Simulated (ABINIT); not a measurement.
# Mg2Ge (Fm-3m): changed settings of a GW run in ABINIT, part 2 of 2

Aim: change inputs of a GW run on Mg2Ge (Fm-3m) and see what moves.

ABINIT 10.8.3; PBE and many-body steps on it, plane waves. Known limits of the many-body steps: not at the basis limit; mesh may overstate the screening; no spin-orbit coupling; coarse k mesh.

So far. Step 3 (Base): The gap on the mesh goes from 0.13 eV to 0.40 eV, a correction of +0.27 eV. Step 4 (Broadening of the poles): Against G0W0 in ABINIT (4×4×4 mesh, 107 bands, screening to 136.1 eV, Godby-Needs plasmon pole), the gap moves by +0.000 eV.

The database entry behind the starting cell differs from later determinations by our own check (0.1 to 0.3 % short, probably kX units), so it need not match the best structure at ambient conditions.

## (6) Fewer bands in the self-energy

Level of this step: G0W0 on PBE, plane waves, norm-conserving pseudopotentials (ABINIT).

The input, run.abi:

```
acell 3*1.0 Angstrom
rprim 
  -0.000000000000 3.189000000000 3.189000000000
  3.189000000000 -0.000000000000 3.189000000000
  3.189000000000 3.189000000000 -0.000000000000
ntypat 2
znucl 12 32
natom 3
typat 1 1 2
xred 
  0.250000000000 0.250000000000 0.250000000000
  0.750000000000 0.750000000000 0.750000000000
  0.000000000000 0.000000000000 0.000000000000
pp_dirpath "pseudos"
pseudos "Mg.upf, Ge.upf"
ecut 56
ngkpt 4 4 4
nshiftk 1
shiftk 0 0 0
kptopt 1
chksymbreak 0
istwfk *1
occopt 1
irdwfk 1
optdriver 4
nband 31
gwcalctyp 0
ecutsigx 56
symsigma 1
nkptgw 2
kptgw 
  0.0000000000 0.0000000000 0.0000000000
  0.5000000000 0.5000000000 0.0000000000
bdgw 
  19 25
  20 23
ecuteps 5
irdscr 1
ppmodel 1
indata_prefix "in"
outdata_prefix "out"
tmpdata_prefix "tmp"
```

Launch:

```
> OMP_NUM_THREADS=1 mpirun -n 8 abinit run.abi > log
```

The program printed:

```text
.Version 10.8.3 of ABINIT. v10.8.2 released Aug 2026.

 Symmetries : space group Fm -3 m (#225); Bravais cF (face-center cubic)
[... echo of the input left out ...]
== DATASET  1 ==================================================================
-   mpi_nproc: 8, omp_nthreads: 1 (-1 if OMP is not activated)

--- !DatasetInfo
iteration_state: {dtset: 1, }
dimensions: {natom: 3, nkpt: 8, mband: 31, nsppol: 1, nspinor: 1, nspden: 1, mpw: 8801, }
cutoff_energies: {ecut:  56.0, pawecutdg:  -1.0, }
electrons: {nelect:   4.20000000E+01, charge:   0.00000000E+00, occopt:   1.00000000E+00, tsmear:   1.00000000E-02, }

 SIGMA: Calculation of the GW corrections

 Based on a program developped by R.W. Godby, V. Olevano, G. Onida, and L. Reining.
 Incorporated in ABINIT by V. Olevano, G.-M. Rignanese, and M. Torrent.
.Using double precision arithmetic ; gwpc =  8

[... cell and pseudopotentials left out ...]
--------------------------------------------------------------------------------

 ==== K-mesh for the wavefunctions ====
 Number of points in the irreducible wedge :     8
[... list of points left out ...]
 Together with 48 symmetry operations and time-reversal symmetry
 yields    64 points in the full Brillouin Zone.

 ==== Q-mesh for screening function ====
 Number of points in the irreducible wedge :     8
[... list of points left out ...]
 Together with 48 symmetry operations and time-reversal symmetry
 yields    64 points in the full Brillouin Zone.

 vcoul_init : cutoff-mode = AUXILIARY_FUNCTION
 q-points for optical limit:   1
     1)      0.000010    0.000020    0.000030
 setmesh: FFT mesh size selected  =    60x   60x   60
          total number of points  =       216000

 Number of electrons calculated from density =   42.0000; Expected =   42.0000
[...]
number of omega for Sigma on real axis              0
 max omega for Sigma on real axis  [eV]           0.00
 zcut for avoiding poles [eV]                     0.10

 EPSILON^-1 parameters (SCR file):
 dimension of the eps^-1 matrix on file            259
 dimension of the eps^-1 matrix used               259
 number of plane-waves for wavefunctions          8801
 number of bands                                   107
 number of q-points in IBZ                           8
 number of frequencies                               2
 number of real frequencies                          1
 number of imag frequencies                          1

 matrix elements of self-energy operator (all in [eV])

 Perturbative Calculation

--- !SelfEnergy_ee
iteration_state: {dtset: 1, }
kpoint     : [   0.000,    0.000,    0.000, ]
spin       : 1
KS_gap     :    1.045
QP_gap     :    1.445
Delta_QP_KS:    0.399
data: !SigmaeeData |
     Band     E0 <VxcDFT>   SigX SigC(E0)      Z dSigC/dE  Sig(E)    E-E0       E
       19   4.964 -11.379 -12.605   2.031   0.793  -0.261 -10.740   0.639   5.603
       20   4.964 -11.379 -12.605   2.031   0.793  -0.261 -10.740   0.639   5.603
       21   4.964 -11.379 -12.605   2.031   0.793  -0.261 -10.740   0.639   5.603
[...]
--- !SelfEnergy_ee
iteration_state: {dtset: 1, }
kpoint     : [   0.500,    0.500,    0.000, ]
spin       : 1
KS_gap     :    2.156
QP_gap     :    2.404
Delta_QP_KS:    0.248
data: !SigmaeeData |
     Band     E0 <VxcDFT>   SigX SigC(E0)      Z dSigC/dE  Sig(E)    E-E0       E
[...]
22   5.099  -8.133  -4.808  -2.678   0.801  -0.249  -7.615   0.519   5.617
       23   5.507  -9.743  -6.202  -2.542   0.797  -0.255  -8.947   0.796   6.303

== END DATASET(S) ==============================================================
================================================================================

 -outvars: echo values of variables after computation  --------
           etotal      0.0000000000E+00
            nband          31
             nkpt           8
          spgroup         225
 [... the other variables as echoed above ...]

 Calculation completed.
```

Elapsed: 4.6 s, on 8 MPI ranks of AMD EPYC 9R45, shared host; peak memory 3 GiB; 35 s of CPU time.

Numbers from this step:

| Item | Value |
| --- | --- |
| G0W0 gap on the points computed | 0.01400 eV |
| starting gap on the mesh | 0.1350 eV |
| k of the valence top | 0, 0, 0 |
| k of the conduction bottom | 0.5, 0.5, 0 |
| Z at the valence top | 0.793 |
| Z at the conduction bottom | 0.801 |
| least direct G0W0 gap on the computed points | 1.444 eV |

## (7) Smaller part of the screening matrix

run.abi, as its differences from that of step 6:

```diff
@@ -25,3 +25,3 @@
 optdriver 4
-nband 31
+nband 107
 gwcalctyp 0
@@ -36,3 +36,3 @@
   20 23
-ecuteps 5
+ecuteps 1.2
 irdscr 1
```

The program printed:

```text
.Version 10.8.3 of ABINIT. v10.8.2 released Aug 2026.

 Symmetries : space group Fm -3 m (#225); Bravais cF (face-center cubic)
[... echo of the input left out ...]
== DATASET  1 ==================================================================
-   mpi_nproc: 8, omp_nthreads: 1 (-1 if OMP is not activated)

--- !DatasetInfo
iteration_state: {dtset: 1, }
dimensions: {natom: 3, nkpt: 8, mband: 107, nsppol: 1, nspinor: 1, nspden: 1, mpw: 8801, }
cutoff_energies: {ecut:  56.0, pawecutdg:  -1.0, }
electrons: {nelect:   4.20000000E+01, charge:   0.00000000E+00, occopt:   1.00000000E+00, tsmear:   1.00000000E-02, }

 SIGMA: Calculation of the GW corrections

 Based on a program developped by R.W. Godby, V. Olevano, G. Onida, and L. Reining.
 Incorporated in ABINIT by V. Olevano, G.-M. Rignanese, and M. Torrent.
.Using double precision arithmetic ; gwpc =  8

[... cell and pseudopotentials left out ...]
--------------------------------------------------------------------------------

 ==== K-mesh for the wavefunctions ====
 Number of points in the irreducible wedge :     8
[... list of points left out ...]
 Together with 48 symmetry operations and time-reversal symmetry
 yields    64 points in the full Brillouin Zone.

 ==== Q-mesh for screening function ====
 Number of points in the irreducible wedge :     8
[... list of points left out ...]
 Together with 48 symmetry operations and time-reversal symmetry
 yields    64 points in the full Brillouin Zone.

 vcoul_init : cutoff-mode = AUXILIARY_FUNCTION
 q-points for optical limit:   1
     1)      0.000010    0.000020    0.000030
 setmesh: FFT mesh size selected  =    60x   60x   60
          total number of points  =       216000

 Number of electrons calculated from density =   42.0000; Expected =   42.0000
[...]
number of omega for Sigma on real axis              0
 max omega for Sigma on real axis  [eV]           0.00
 zcut for avoiding poles [eV]                     0.10

 EPSILON^-1 parameters (SCR file):
 dimension of the eps^-1 matrix on file            259
 dimension of the eps^-1 matrix used                27
 number of plane-waves for wavefunctions          8801
 number of bands                                   107
 number of q-points in IBZ                           8
 number of frequencies                               2
 number of real frequencies                          1
 number of imag frequencies                          1

 matrix elements of self-energy operator (all in [eV])

 Perturbative Calculation

--- !SelfEnergy_ee
iteration_state: {dtset: 1, }
kpoint     : [   0.000,    0.000,    0.000, ]
spin       : 1
KS_gap     :    1.045
QP_gap     :    1.393
Delta_QP_KS:    0.348
data: !SigmaeeData |
     Band     E0 <VxcDFT>   SigX SigC(E0)      Z dSigC/dE  Sig(E)    E-E0       E
       19   4.964 -11.379 -12.605   1.175   0.785  -0.274 -11.419  -0.040   4.924
       20   4.964 -11.379 -12.605   1.175   0.785  -0.274 -11.419  -0.040   4.924
       21   4.964 -11.379 -12.605   1.175   0.785  -0.274 -11.419  -0.040   4.924
[...]
--- !SelfEnergy_ee
iteration_state: {dtset: 1, }
kpoint     : [   0.500,    0.500,    0.000, ]
spin       : 1
KS_gap     :    2.156
QP_gap     :    2.313
Delta_QP_KS:    0.156
data: !SigmaeeData |
     Band     E0 <VxcDFT>   SigX SigC(E0)      Z dSigC/dE  Sig(E)    E-E0       E
[...]
22   5.099  -8.133  -4.808  -3.397   0.791  -0.263  -8.190  -0.056   5.042
       23   5.507  -9.743  -6.202  -3.293   0.787  -0.270  -9.547   0.195   5.703

== END DATASET(S) ==============================================================
================================================================================

 -outvars: echo values of variables after computation  --------
           etotal      0.0000000000E+00
            nband         107
             nkpt           8
          spgroup         225
 [... the other variables as echoed above ...]

 Calculation completed.
```

It took 3.8 s on 8 MPI ranks; peak memory 2.8 GiB.

This step gave:

* G0W0 gap on the points computed: 0.1180 eV
* starting gap on the mesh: 0.1350 eV
* k of the valence top: 0, 0, 0
* k of the conduction bottom: 0.5, 0.5, 0
* Z at the valence top: 0.785
* Z at the conduction bottom: 0.791
* least direct G0W0 gap on the computed points: 1.394 eV

## (8) Screening cutoff above the file's

run.abi, as its differences from that of step 7:

```diff
@@ -36,3 +36,3 @@
   20 23
-ecuteps 1.2
+ecuteps 20
 irdscr 1
```

The program printed:

```text
.Version 10.8.3 of ABINIT. v10.8.2 released Aug 2026.

 Symmetries : space group Fm -3 m (#225); Bravais cF (face-center cubic)
[... echo of the input left out ...]
== DATASET  1 ==================================================================
-   mpi_nproc: 8, omp_nthreads: 1 (-1 if OMP is not activated)

--- !DatasetInfo
iteration_state: {dtset: 1, }
dimensions: {natom: 3, nkpt: 8, mband: 107, nsppol: 1, nspinor: 1, nspden: 1, mpw: 8801, }
cutoff_energies: {ecut:  56.0, pawecutdg:  -1.0, }
electrons: {nelect:   4.20000000E+01, charge:   0.00000000E+00, occopt:   1.00000000E+00, tsmear:   1.00000000E-02, }

 SIGMA: Calculation of the GW corrections

 Based on a program developped by R.W. Godby, V. Olevano, G. Onida, and L. Reining.
 Incorporated in ABINIT by V. Olevano, G.-M. Rignanese, and M. Torrent.
.Using double precision arithmetic ; gwpc =  8

[... cell and pseudopotentials left out ...]
--------------------------------------------------------------------------------

 ==== K-mesh for the wavefunctions ====
 Number of points in the irreducible wedge :     8
[... list of points left out ...]
 Together with 48 symmetry operations and time-reversal symmetry
 yields    64 points in the full Brillouin Zone.

 ==== Q-mesh for screening function ====
 Number of points in the irreducible wedge :     8
[... list of points left out ...]
 Together with 48 symmetry operations and time-reversal symmetry
 yields    64 points in the full Brillouin Zone.

 vcoul_init : cutoff-mode = AUXILIARY_FUNCTION
 q-points for optical limit:   1
     1)      0.000010    0.000020    0.000030
 setmesh: FFT mesh size selected  =    60x   60x   60
          total number of points  =       216000

 Number of electrons calculated from density =   42.0000; Expected =   42.0000
[...]
number of omega for Sigma on real axis              0
 max omega for Sigma on real axis  [eV]           0.00
 zcut for avoiding poles [eV]                     0.10

 EPSILON^-1 parameters (SCR file):
 dimension of the eps^-1 matrix on file            259
 dimension of the eps^-1 matrix used               259
 number of plane-waves for wavefunctions          8801
 number of bands                                   107
 number of q-points in IBZ                           8
 number of frequencies                               2
 number of real frequencies                          1
 number of imag frequencies                          1

 matrix elements of self-energy operator (all in [eV])

 Perturbative Calculation

--- !SelfEnergy_ee
iteration_state: {dtset: 1, }
kpoint     : [   0.000,    0.000,    0.000, ]
spin       : 1
KS_gap     :    1.045
QP_gap     :    1.602
Delta_QP_KS:    0.557
data: !SigmaeeData |
     Band     E0 <VxcDFT>   SigX SigC(E0)      Z dSigC/dE  Sig(E)    E-E0       E
       19   4.964 -11.379 -12.605   0.766   0.776  -0.289 -11.735  -0.356   4.608
       20   4.964 -11.379 -12.605   0.766   0.776  -0.289 -11.735  -0.356   4.608
       21   4.964 -11.379 -12.605   0.766   0.776  -0.289 -11.735  -0.356   4.608
[...]
--- !SelfEnergy_ee
iteration_state: {dtset: 1, }
kpoint     : [   0.500,    0.500,    0.000, ]
spin       : 1
KS_gap     :    2.156
QP_gap     :    2.536
Delta_QP_KS:    0.379
data: !SigmaeeData |
     Band     E0 <VxcDFT>   SigX SigC(E0)      Z dSigC/dE  Sig(E)    E-E0       E
[...]
22   5.099  -8.133  -4.808  -3.440   0.789  -0.267  -8.223  -0.090   5.009
       23   5.507  -9.743  -6.202  -3.498   0.783  -0.278  -9.709   0.034   5.541

== END DATASET(S) ==============================================================
================================================================================

 -outvars: echo values of variables after computation  --------
           etotal      0.0000000000E+00
            nband         107
             nkpt           8
          spgroup         225
 [... the other variables as echoed above ...]

 Calculation completed.
```

It took 7.2 s on 8 MPI ranks; peak memory 2.8 GiB.

The run ended normally, though the input holds a fault or crude settings.

The fault put into this input: screening cutoff above the file's. It printed a gap of 0.40 eV, the value of the sound run: the program fell back on what its files hold, so an unchanged gap is no proof of convergence.

## (9) Point off the mesh

run.abi, as its differences from that of step 8:

```diff
@@ -29,10 +29,8 @@
 symsigma 1
-nkptgw 2
+nkptgw 1
 kptgw 
-  0.0000000000 0.0000000000 0.0000000000
-  0.5000000000 0.5000000000 0.0000000000
+  0.137 0.291 0
 bdgw 
-  19 25
-  20 23
-ecuteps 20
+  21 22
+ecuteps 5
 irdscr 1
```

The program printed:

```text
.Version 10.8.3 of ABINIT. v10.8.2 released Aug 2026.

 Symmetries : space group Fm -3 m (#225); Bravais cF (face-center cubic)
================================================================================
 Values of the parameters that define the memory need of the present run
     intxc =       0    ionmov =       0      iscf =       7    lmnmax =       6
     lnmax =       6     mgfft =      60  mpssoang =       3    mqgrid =    3001
     natom =       3  nloc_mem =       1    nspden =       1   nspinor =       1
    nsppol =       1      nsym =      48    n1xccc =    2501    ntypat =       2
    occopt =       1   xclevel =       2
-    mband =         107        mffmem =           1         mkmem =           1
       mpw =        8801          nfft =      216000          nkpt =           8
================================================================================
  Rough estimation (10% accuracy) of disk space for files :
================================================================================

--------------------------------------------------------------------------------
------------- Echo of variables that govern the present computation ------------
--------------------------------------------------------------------------------
 -outvars: echo values of preprocessed input variables --------
            acell      1.8897261259E+00  1.8897261259E+00  1.8897261259E+00 Bohr

             bdgw          21      22
      chksymbreak           0
             ecut      5.60000000E+01 Hartree
          ecuteps      5.00000000E+00 Hartree
         ecutsigx      5.60000000E+01 Hartree
          ecutwfn      5.60000000E+01 Hartree
-          fftalg         312
           irdscr           1
           irdwfk           1

              ixc     -101130
[...]
- Mg Generated using ONCVPSP code by D. R. Hamann
- 12.00000  10.00000  171031                  znucl, zion, pspdat
12 -101130 1 -1 1510                          pspcod,pspxc,lmax,lloc,mmax
     nproj     2     2     0
  pspatm : epsatm=    9.22893308
         --- l  ekb(1:nproj) -->
[...]
pspatm: atomic psp has been read  and splines computed

- Ge Generated using ONCVPSP code by D. R. Hamann
- 32.00000  22.00000  171031                  znucl, zion, pspdat
12 -101130 2 -1 1560                          pspcod,pspxc,lmax,lloc,mmax
     nproj     2     2     2
  pspatm : epsatm=   22.66992952
         --- l  ekb(1:nproj) -->
[...]
1   -6.573700   -1.731423
             2  -11.325254   -4.034754
 pspatm: atomic psp has been read  and splines computed

   1.72736742E+03                                ecore*ucvol(ha*bohr**3)
--------------------------------------------------------------------------------

 ==== K-mesh for the wavefunctions ====
 Number of points in the irreducible wedge :     8
 Reduced coordinates and weights :

     1)     0.00000000E+00  0.00000000E+00  0.00000000E+00       0.01563
     2)     2.50000000E-01  0.00000000E+00  0.00000000E+00       0.12500
     3)     5.00000000E-01  0.00000000E+00  0.00000000E+00       0.06250
[...]
7)     5.00000000E-01  5.00000000E-01  0.00000000E+00       0.04688
     8)    -2.50000000E-01  5.00000000E-01  2.50000000E-01       0.09375

 Together with 48 symmetry operations and time-reversal symmetry
 yields    64 points in the full Brillouin Zone.

--- !ERROR
message: |
    k-point [ 1.3700E-01,  2.9100E-01,  0.0000E+00]  not in the list of k points treated in the preparatory SCF run.
     Change kptgw, or shiftk of previous run.

--- !ERROR
message: |
    k-point [ 1.3700E-01,  2.9100E-01,  0.0000E+00]  not in the list of k points treated in the preparatory SCF run.
     Change kptgw, or shiftk of previous run.

--- from the log ---
k-point [ 1.3700E-01,  2.9100E-01,  0.0000E+00]  not in the list of k points treated in the preparatory SCF run.
     Change kptgw, or shiftk of previous run.
```

Run time: 1.6 s. Hardware: 8 MPI ranks; peak memory 0.06 GiB.

The run stopped with an error after 1.6 s.

The program's words: k-point [ 1.3700E-01,  2.9100E-01,  0.0000E+00]  not in the list of k points treated in the preparatory SCF run. Change kptgw, or shiftk of previous run.

The fault put into this input: point off the mesh.

## (10) Side by side

Times are wall times on 8 MPI ranks of AMD EPYC 9R45, shared host, good to a factor of about two. A run's time includes the screening step that it read.

```csv
run,mesh,bands,screening cutoff (eV),DFT gap (eV),gap on the mesh (eV),direct (eV),ε∞ used,time
base,4×4×4,107,136.1,0.135,0.401,1.602,37.32,36 s
broadening of the poles,4×4×4,107,136.1,0.135,0.401,1.602,37.32,36 s
exchange cutoff,4×4×4,107,136.1,0.135,0.405,1.607,37.32,37 s
fewer bands in the self-energy,4×4×4,31,136.1,0.135,0.014,1.444,37.32,33 s
smaller part of the screening matrix,4×4×4,107,32.7,0.135,0.118,1.394,37.32,32 s
```

## (11) What came out

```json
{"base": "0.401 eV", "broadening of the poles": "0.401 eV", "exchange cutoff": "0.405 eV", "fewer bands in the self-energy": "0.014 eV", "smaller part of the screening matrix": "0.118 eV", "known limits": "not at the basis limit; mesh may overstate the screening; no spin-orbit coupling; coarse k mesh"}
```

Broadening of the poles: no change against base (keys changed: zcut). Exchange cutoff: +0.004 eV against base (keys changed: ecutsigx). Fewer bands in the self-energy: −0.387 eV against base (keys changed: nband). Smaller part of the screening matrix: −0.283 eV against base (keys changed: ecuteps). Bands and cutoff are finite, so the gap is not at the basis limit. The miss can reach some tenths of an eV and take either sign; the mesh is an error of its own. In the G0W0 runs levels were corrected at 2 k points alone, so a gap called «on the mesh» is the least over those, and an edge elsewhere would be missed. The 4×4×4 mesh is coarse for this cell, which bears on the long-range parts of exchange and screening. For the PBE start: The RPA ε∞ on this mesh reaches over 25; with a narrow direct gap a coarse mesh can overstate it, and the correction is then too small. The many-body steps are scalar-relativistic: spin-orbit coupling is not in them.

[Paths, hosts, dates, memory and timing lines, banners, echoed tables and standing remarks are left out of the program output.]

[Logs are printed without paths, hosts, clocks, repeated set-up lines and the standing remarks that a program may print on its own settings, such as how far it seeks lower states.]

[Runs of the session that timed out or met a known fault of the program may be left out.]

[Hosts, paths, dates, database ids (printed as entryN), source tags and the programs' standing remarks are cut or masked in the printed files.]

[G0W0 gaps are taken among the corrected bands and points alone; a level outside them can change the order at an edge.]

[Where the unnamed code stands beside ABINIT at settings called matched, ABINIT's density can come from a denser mesh and the files from another edition; pairs whose starting gaps differed by over 0.03 eV were left out, so agreement reads better than it is.]
